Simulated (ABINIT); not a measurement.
# MoS2 (P6_3/mmc): G0W0 with and without spin-orbit coupling, part 2 of 2

Aim: spinor G0W0 for MoS2 (P6_3/mmc) beside the scalar-relativistic result.

ABINIT 10.8.3; PBE and many-body steps on it, plane waves. Known limits of the many-body steps: not at the basis limit; screening head approximate; no spin-orbit coupling in some runs; coarse k mesh.

So far. Step 4 (Scalar-relativistic): The gap on the mesh goes from 1.05 eV to 1.72 eV, a correction of +0.66 eV. Step 5 (Empty states on the mesh, 3×3×1 mesh, 268 bands): On this mesh the gap is 1.045 eV.

The database entry behind the starting cell differs from later determinations by our own check (about 0.3 % long), so it need not match the best structure at ambient conditions.

## 7. With spin-orbit coupling

This step: G0W0 on PBE with spin-orbit coupling, plane waves, norm-conserving pseudopotentials.

run.abi

```
acell 3*1.0 Angstrom
rprim 
  3.169000000004 -0.000000000001 0.000000000000
  -1.584500000001 2.744434504597 0.000000000000
  0.000000000000 0.000000000000 12.324000000000
ntypat 2
znucl 42 16
natom 6
typat 1 1 2 2 2 2
xred 
  0.333333333333 0.666666666667 0.250000000000
  0.666666666667 0.333333333333 0.750000000000
  0.333333333333 0.666666666667 0.623000000000
  0.666666666667 0.333333333333 0.123000000000
  0.333333333333 0.666666666667 0.877000000000
  0.666666666667 0.333333333333 0.377000000000
pp_dirpath "pseudos"
pseudos "Mo.upf, S.upf"
ecut 36
nspinor 2
ngkpt 3 3 1
nshiftk 1
shiftk 0 0 0
kptopt 1
chksymbreak 0
istwfk *1
occopt 1
irdwfk 1
optdriver 4
nband 244
gwcalctyp 0
ecutsigx 36
symsigma 0
nkptgw 2
kptgw 
  0.0000000000 0.0000000000 0.0000000000
  0.3333333333 0.3333333333 0.0000000000
bdgw 
  49 56
  49 56
ecuteps 4.4
irdscr 1
ppmodel 1
indata_prefix "in"
outdata_prefix "out"
tmpdata_prefix "tmp"
```

Started as:

```sh
> OMP_NUM_THREADS=1 mpirun -n 4 abinit run.abi > log
```

Numbers of over 12 decimals in the logs are rounded to 6 here.

Output:

```text
.Version 10.8.3 of ABINIT. v10.8.2 released Aug 2026.

 Symmetries : space group P6_3/m m c (#194); Bravais hP (primitive hexag.)
[... echo of the input left out ...]
== DATASET  1 ==================================================================
-   mpi_nproc: 4, omp_nthreads: 1 (-1 if OMP is not activated)

--- !DatasetInfo
iteration_state: {dtset: 1, }
dimensions: {natom: 6, nkpt: 3, mband: 244, nsppol: 1, nspinor: 2, nspden: 1, mpw: 7476, }
cutoff_energies: {ecut:  36.0, pawecutdg:  -1.0, }
electrons: {nelect:   5.20000000E+01, charge:   0.00000000E+00, occopt:   1.00000000E+00, tsmear:   1.00000000E-02, }

 SIGMA: Calculation of the GW corrections

 Based on a program developped by R.W. Godby, V. Olevano, G. Onida, and L. Reining.
 Incorporated in ABINIT by V. Olevano, G.-M. Rignanese, and M. Torrent.
.Using double precision arithmetic ; gwpc =  8

[... cell and pseudopotentials left out ...]
--------------------------------------------------------------------------------

 ==== K-mesh for the wavefunctions ====
 Number of points in the irreducible wedge :     3
[... list of points left out ...]
 Together with 24 symmetry operations and time-reversal symmetry
 yields     9 points in the full Brillouin Zone.

 ==== Q-mesh for screening function ====
 Number of points in the irreducible wedge :     3
[... list of points left out ...]
 Together with 24 symmetry operations and time-reversal symmetry
 yields     9 points in the full Brillouin Zone.

 vcoul_init : cutoff-mode = AUXILIARY_FUNCTION
 q-points for optical limit:   1
     1)      0.000010    0.000020    0.000030
 setmesh: FFT mesh size selected  =    32x   32x  128
          total number of points  =       131072

 Number of electrons calculated from density =   52.0000; Expected =   52.0000
[...]
number of omega for Sigma on real axis              0
 max omega for Sigma on real axis  [eV]           0.00
 zcut for avoiding poles [eV]                     0.10

 EPSILON^-1 parameters (SCR file):
 dimension of the eps^-1 matrix on file            315
 dimension of the eps^-1 matrix used               315
 number of plane-waves for wavefunctions          7437
 number of bands                                   244
 number of q-points in IBZ                           3
 number of frequencies                               2
 number of real frequencies                          1
 number of imag frequencies                          1

 matrix elements of self-energy operator (all in [eV])

 Perturbative Calculation

--- !SelfEnergy_ee
iteration_state: {dtset: 1, }
kpoint     : [   0.000,    0.000,    0.000, ]
spin       : 1
KS_gap     :    2.053
QP_gap     :    2.495
Delta_QP_KS:    0.442
data: !SigmaeeData |
     Band     E0 <VxcDFT>   SigX SigC(E0)      Z dSigC/dE  Sig(E)    E-E0       E
       49   7.298 -15.384 -16.752   1.680   0.780  -0.282 -15.141   0.243   7.541
       50   7.298 -15.384 -16.752   1.680   0.780  -0.282 -15.141   0.243   7.541
       51   8.441 -16.361 -17.403   1.475   0.777  -0.287 -16.025   0.336   8.778
[...]
--- !SelfEnergy_ee
iteration_state: {dtset: 1, }
kpoint     : [   0.333,    0.333,    0.000, ]
spin       : 1
KS_gap     :    1.622
QP_gap     :    2.272
Delta_QP_KS:    0.650
data: !SigmaeeData |
     Band     E0 <VxcDFT>   SigX SigC(E0)      Z dSigC/dE  Sig(E)    E-E0       E
[...]
55   9.488 -17.580 -12.691  -3.602   0.776  -0.289 -16.582   0.999  10.486
       56   9.488 -17.580 -12.691  -3.602   0.776  -0.289 -16.582   0.999  10.486

== END DATASET(S) ==============================================================
================================================================================

 -outvars: echo values of variables after computation  --------
           etotal      0.0000000000E+00
            nband         244
             nkpt           3
          spgroup         194
 [... the other variables as echoed above ...]

 Calculation completed.
```

Elapsed: 1.7 min, on 4 MPI ranks of Arm Neoverse V1, shared host; peak memory 1.7 GiB; 7 min of CPU time.

Numbers from this step:

```yaml
g0w0_gap_on_the_points_computed: 1.707 eV
starting_gap_on_the_mesh: 1.045 eV
k_of_the_valence_top: 0, 0, 0
k_of_the_conduction_bottom: 0.3333, 0.3333, 0
z_at_the_valence_top: 0.777
z_at_the_conduction_bottom: 0.775
least_direct_g0w0_gap_on_the_computed_points: 2.272 eV
```

Against G0W0 in ABINIT (3×3×1 mesh, 122 bands, screening to 119.7 eV, Godby-Needs plasmon pole), the gap moves by −0.009 eV.

## 8. Side by side

Times are wall times on 4 MPI ranks of Arm Neoverse V1, shared host, good to a factor of about two. A run's time includes the screening step that it read.

| run | mesh | bands | screening cutoff (eV) | DFT gap (eV) | gap on the mesh (eV) | direct (eV) | ε∞ used | time |
| --- | --- | --- | --- | --- | --- | --- | --- | --- |
| scalar-relativistic | 3×3×1 | 122 | 119.7 | 1.052 | 1.716 | 2.300 | 19.12 | 21 s |
| with spin-orbit coupling | 3×3×1 | 244 | 119.7 | 1.045 | 1.707 | 2.272 | 19.25 | 2.9 min |

## 9. Results

| Quantity | Value |
| --- | --- |
| scalar-relativistic | 1.716 eV |
| with spin-orbit coupling | 1.707 eV |
| known limits | not at the basis limit; screening head approximate; no spin-orbit coupling in some runs; coarse k mesh |

What this shows: With spin-orbit coupling: −0.009 eV against scalar-relativistic, −0.007 eV of it in the start. Bands and cutoff are finite, so the gap is not at the basis limit. The miss can reach some tenths of an eV and take either sign; the mesh is an error of its own. In the G0W0 runs levels were corrected at 2 k points alone, so a gap called «on the mesh» is the least over those, and an edge elsewhere would be missed. A denser mesh or path gives a starting gap of 0.89 eV: the GW mesh misses a band edge, so its gaps are not the fundamental one. The 3×3×1 mesh is coarse for this cell, which bears on the long-range parts of exchange and screening. The long-wavelength limit of the screening leaves out the non-local commutator, which shifts ε∞.

[Paths, hosts, dates, memory and timing lines, banners, echoed tables and standing remarks are left out of the program output.]

[Logs are printed without paths, hosts, clocks, repeated set-up lines and the standing remarks that a program may print on its own settings, such as how far it seeks lower states.]

[Runs of the session that timed out or met a known fault of the program may be left out.]

[Hosts, paths, dates, database ids (printed as entryN), source tags and the programs' standing remarks are cut or masked in the printed files.]

[G0W0 gaps are taken among the corrected bands and points alone; a level outside them can change the order at an edge.]

[Where the unnamed code stands beside ABINIT at settings called matched, ABINIT's density can come from a denser mesh and the files from another edition; pairs whose starting gaps differed by over 0.03 eV were left out, so agreement reads better than it is.]
